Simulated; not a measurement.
# Starting-point dependence of the GW gap of KNbO3 (Amm2), part 2 of 2

Aim: G0W0 for KNbO3 (Amm2) on several starting functionals, at one mesh, band count and screening cutoff.

G0W0 on several functionals, plane waves, PAW. Known limits of the many-body steps: not at the basis limit; no spin-orbit coupling; coarse k mesh.

So far. Step 2 (G0W0 on LDA): The gap on the mesh goes from 1.96 eV to 3.47 eV, a correction of +1.51 eV. Between the two edge states, bare exchange in place of the xc potential would open the gap by 10.65 eV, and correlation takes back 9.15 eV.

In doubt: masses and optical values from hybrid runs of this build are listed as unsure (step 4), which bears on the screening that GW takes from such a start.

## 3. G0W0 on r2SCAN

One-shot GW remembers its start. Another functional's orbitals and levels show by how much.

This step: G0W0 on r2SCAN, plane waves, PAW.

input.yaml

```yaml
crystal:
  lattice:
    - [3.971, 0.0, 0.0]
    - [0.0, 2.8485, 2.86]
    - [0.0, -2.8485, 2.86]
  atoms:
    - { symbol: K, position: [0.5, 0.5108966828, 0.5108966828] }
    - { symbol: Nb, position: [0.0, -0.0002492975, -0.0002492975] }
    - { symbol: O, position: [0.5, 0.0333973581, 0.0333973581] }
    - { symbol: O, position: [0.0, 0.5347895256, 0.0291657309] }
    - { symbol: O, position: [0.0, 0.0291657309, 0.5347895256] }
kpoints:
  mp_grid: { grid: [4, 4, 4] }
hamiltonian:
  xc: r2scan
scf:
  occupations: { method: fixed }
gw:
  n_empty_bands: 512
  ecut_chi: 230.0
  qp_bands: [v2, c2]
  qp_kpoints: band_edges
  screening: { model: contour_deformation }
```

On the command line:

```sh
$ dft run input.yaml --threads 3 --pin off --max-ram 92160MiB --backend cuda --events-out ev --progress --plain --runs-dir out --devices 1 --max-vram 13GiB  # rebuilt from the run's record
```

Numbers of over 12 decimals in the logs are rounded to 6 here.

Output:

```text
GPUs: using 1 of 1 available (devices: 1).
[...]
GPU FFT provider: cuFFT
GPU libraries: cuBLAS 13.8.2, cuFFT 12.4.0, cuSOLVER 12.3.4
Crystal: 5 atoms, lattice volume = 64.701 Å³
Basis set: ecut = 500 eV, 1659 PW (Γ), exchange–correlation on 120×120×120 points (64 copies of the dense FFT grid, shifted against one another)
Bands: 25, of which v1, the nominal top of the filled ones, is band 20 counted from 1 (19 counted from 0)
Symmetry: 4 space group operations
[...]
k-points: 21 of 64 (time reversal used)
[...]
GPU buffer pool allocated for 27000 grid points (all kernels)
[...]
SCF iter   1: F=—  HF=-7817.920457 eV  |F-HF|=—  |Δ(HF+E_count)|=         —  Δρ=1.52e-2  dr2=2.12e-1  dr2_τ=2.74e-1  ethr=1.77e-3  ⟨swp⟩=4.8  Hψ=2072  notcnv=0  defer=54
[...]
SCF iter   8: F=-7817.938019 eV  HF=-7817.938019 eV  |F-HF|=2.96e-10  |Δ(HF+E_count)|=   4.54e-8  Δρ=2.70e-6  dr2=6.37e-9  dr2_τ=4.58e-10  ethr=2.50e-10  ⟨swp⟩=8.0  Hψ=1901  notcnv=0
SCF 1 converged in 8 iterations: F = -7817.938019 eV  dr2 = 6.37e-9
[...]
NSCF: frozen V_eff on 21 k-points, pencils in batches of 32, up to order 100
[...]
NSCF: frozen V_eff on 21 k-points
G₀W₀ screening: q 1/21
[... further progress lines ...]
[...]
SCF converged after 8 iterations
Free energy (F): -7817.938019 eV
[...]
Internal energy: -7817.938019 eV  (E = F + TS)
E sigma→0 (E₀):  -7817.938019 eV
Fermi energy:    7.880924 eV
[...]
--- Band table (eV; the first three rows and the last of 21) ---
  k-point 0: bands = [... 16 lower, 6.7095, 6.7390, 6.8793, 6.9988, 10.3057, 10.6440, 10.7284, 14.0279, ... 1 higher]
  k-point 1: bands = [... 16 lower, 6.3331, 6.5329, 6.7063, 6.9601, 10.5061, 11.5924, 11.6081, 14.0322, ... 1 higher]
  k-point 2: bands = [... 16 lower, 5.9056, 6.3262, 6.6811, 6.9312, 10.5666, 12.6283, 12.6719, 14.0196, ... 1 higher]
  k-point 20: bands = [... 16 lower, 4.0731, 7.7468, 7.8570, 7.8809, 13.5720, 13.6560, 13.8198, 17.3199, ... 1 higher]
[...]
0    19      6.8793   -25.7839     4.1413   -21.2093  0.7313     6.4424     6.4460  root
     0    20      6.9988   -26.0917     4.1880   -21.4730  0.7328     6.5647     6.5681  root
     0    21     10.3057   -12.8820    -4.7794   -18.3050  0.7867    10.9541    10.9493  root
     0    22     10.6440   -13.4974    -4.6867   -18.8369  0.7819    11.3020    11.2968  root
     1    19      6.7063   -25.5304     3.8418   -21.2084  0.7373     6.2219     6.2262  root
     1    20      6.9601   -26.0762     4.1717   -21.4642  0.7342     6.5162     6.5198  root
     1    21     10.5061   -13.2695    -4.7610   -18.6819  0.7836    11.1625    11.1574  root
     1    22     11.5924   -14.1933    -4.9197   -19.8505  0.7664    12.3379    12.3298  root
[...]
20    19      7.8570   -26.0374     4.2640   -21.3801  0.7302     7.4610     7.4637  root
    20    20      7.8809   -26.0480     4.2600   -21.3956  0.7303     7.4859     7.4885  root
    20    21     13.5720   -14.6915    -6.0723   -21.5697  0.7248    14.3947    14.3778  root
    20    22     13.6560   -14.8706    -6.0525   -21.7675  0.7264    14.5194    14.5003  root
```

It took 51 s on 1 × NVIDIA H100 80GB HBM3 (shared by 6 runs) with 3 threads of AMD EPYC 7R13 (Zen 3), shared host; peak memory 2.4 GiB; 1.7 min of CPU time.

Numbers from this step:

```yaml
bands_summed: 532
rpa_eps_infinity_on_this_mesh_eigenvalues: 4.399, 4.682, 4.870
plane_waves_in_the_screening_matrix: 489
q_points_in_the_mesh: 64
g0w0_gap_on_the_mesh: 3.461 eV
k_of_the_valence_top: -0.5, -0.5, -0.5
k_of_the_conduction_bottom: 0, 0, 0
starting_gap_on_the_mesh: 2.425 eV
z_at_the_valence_top: 0.7303
z_at_the_conduction_bottom: 0.7867
least_direct_g0w0_gap_on_the_computed_points: 4.381 eV
```

Against the run with 4×4×4 mesh, 512 empty bands, screening to 230 eV on LDA, the gap moves by −0.012 eV, while the start moved by +0.46 eV.

## 4. G0W0 on HSE06

This step: G0W0 on HSE06, plane waves, PAW.

input.yaml: that of step 3 with these lines changed.

```diff
@@ -14,3 +14,3 @@
 hamiltonian:
-  xc: r2scan
+  xc: hse06
 scf:
```

Output:

```text
GPUs: using 1 of 1 available (devices: 1).
[...]
davidson cushion auto → on  (no smearing: the cushion is to keep the highest requested band from converging to the state above it; pin scf.eigensolver.cushion to override)
[...]
GPU FFT provider: cuFFT
GPU libraries: cuBLAS 13.8.2, cuFFT 12.4.0, cuSOLVER 12.3.4
Crystal: 5 atoms, lattice volume = 64.701 Å³
Basis set: ecut = 420 eV, 1277 PW (Γ)
[...]
1    21     10.7297   -12.7514    -4.6567   -17.8495  0.8082    11.1727    11.1710  root
     1    22     11.9042   -13.7015    -4.7741   -18.9532  0.7934    12.3842    12.3818  root
[...]
20    19      7.1530   -26.0422     3.9646   -22.0325  0.7585     7.1079     7.1079  root
    20    20      7.1793   -26.0546     3.9625   -22.0467  0.7586     7.1339     7.1339  root
    20    21     14.1129   -14.3310    -5.7417   -20.5056  0.7582    14.5490    14.5457  root
    20    22     14.1968   -14.5480    -5.7260   -20.7439  0.7590    14.6706    14.6667  root
[key lines of the parts left out:]
Free energy (F): -7799.889750 eV
Fermi energy:    7.179284 eV
```

The job ended after 66 s (1 × NVIDIA H100 80GB HBM3 (shared by 6 runs) with 3 threads; peak memory 2.5 GiB).

This step gave:

```
bands summed                                 : 532
RPA ε∞ on this mesh (eigenvalues)            : 3.829, 4.052, 4.162
plane waves in the screening matrix          : 489
G0W0 gap on the mesh                         : 3.827 eV
k of the valence top                         : -0.5, -0.5, -0.5
k of the conduction bottom                   : 0, 0, 0
starting gap on the mesh                     : 3.344 eV
least direct G0W0 gap on the computed points : 4.783 eV
```

Against the run with 4×4×4 mesh, 512 empty bands, screening to 230 eV on r2SCAN, the gap moves by +0.37 eV, while the start moved by +0.92 eV.

## 5. The starts together

All on the 4×4×4 mesh with 512 empty bands and screening to 230 eV. Times are wall times on 1 × NVIDIA H100 80GB HBM3 (shared by 6 runs) with 3 threads of AMD EPYC 7R13 (Zen 3), shared host, good to a factor of about two.

```csv
start,starting gap (eV),shift (eV),G0W0 gap (eV),RPA ε∞ (harmonic mean),"Z (valence, conduction)",time
LDA,1.96,+1.51,3.47,5.28,"0.72, 0.78",39 s
r2SCAN,2.42,+1.04,3.46,4.64,"0.73, 0.79",51 s
HSE06,3.34,+0.48,3.83,4.01,"0.76, 0.81",66 s
```

How the two edges are built up, in eV (the quasiparticle level is the starting level plus Σx plus Σc less Vxc):

```csv
run,edge,start,Σx,Σc,Vxc,Z,QP
LDA,valence top,7.87,-25.92,4.32,-21.06,0.72,7.33
LDA,conduction bottom,9.83,-12.88,-4.82,-18.67,0.78,10.81
r2SCAN,valence top,7.88,-26.05,4.26,-21.40,0.73,7.49
r2SCAN,conduction bottom,10.31,-12.88,-4.78,-18.30,0.79,10.95
HSE06,valence top,7.18,-26.05,3.96,-22.05,0.76,7.13
HSE06,conduction bottom,10.52,-12.42,-4.65,-17.51,0.81,10.96
```

For a hybrid start, Vxc holds its share of exact exchange.

## 6. Summary of results

| Quantity | Value |
| --- | --- |
| G0W0@LDA | 3.47 eV (start 1.96 eV) |
| G0W0@r2SCAN | 3.46 eV (start 2.42 eV) |
| G0W0@HSE06 | 3.83 eV (start 3.34 eV) |
| known limits | not at the basis limit; no spin-orbit coupling; coarse k mesh |

**Reading.** The starting gaps span 1.38 eV and the G0W0 gaps 0.37 eV. Between LDA and HSE06, 0.35 eV of the 1.38 eV survives, 26 %. The order is not kept throughout: r2SCAN starts 0.46 eV above LDA and ends 0.01 eV below it, so orbitals matter beside the gap. HSE06 screens less than LDA (ε∞ 4.01 against 5.28). Of the 0.35 eV by which its G0W0 gap is higher, the correlation part gives +0.53 eV, and exchange with the one-particle terms, which follow the orbitals, −0.17 eV. The smallest correction, +0.48 eV, is on HSE06, the start nearest to reproducing itself. Bands and cutoff are finite, so the gap is not at the basis limit. The miss can reach some tenths of an eV and take either sign; the mesh is an error of its own. The 4×4×4 mesh is coarse for this cell (its supercell is 16 Å along the shortest edge). The RPA ε∞ on it, from the LDA start, is 4.98, 5.31 and 5.57; such meshes misread the long-range screening, most where the gap is narrow. The many-body steps are scalar-relativistic: spin-orbit coupling is not in them.

[Paths, hosts, dates, memory and timing lines, banners, echoed tables and standing remarks are left out of the program output.]

[Logs are printed without paths, hosts, clocks, repeated set-up lines and the standing remarks that a program may print on its own settings, such as how far it seeks lower states.]

[Runs of the session that timed out or met a known fault of the program may be left out.]

[Cells called generated may have been cut or substituted from an entry of the Crystallography Open Database or the Materials Project.]

[Hosts, paths, dates, database ids (printed as entryN), source tags and the programs' standing remarks are cut or masked in the printed files.]
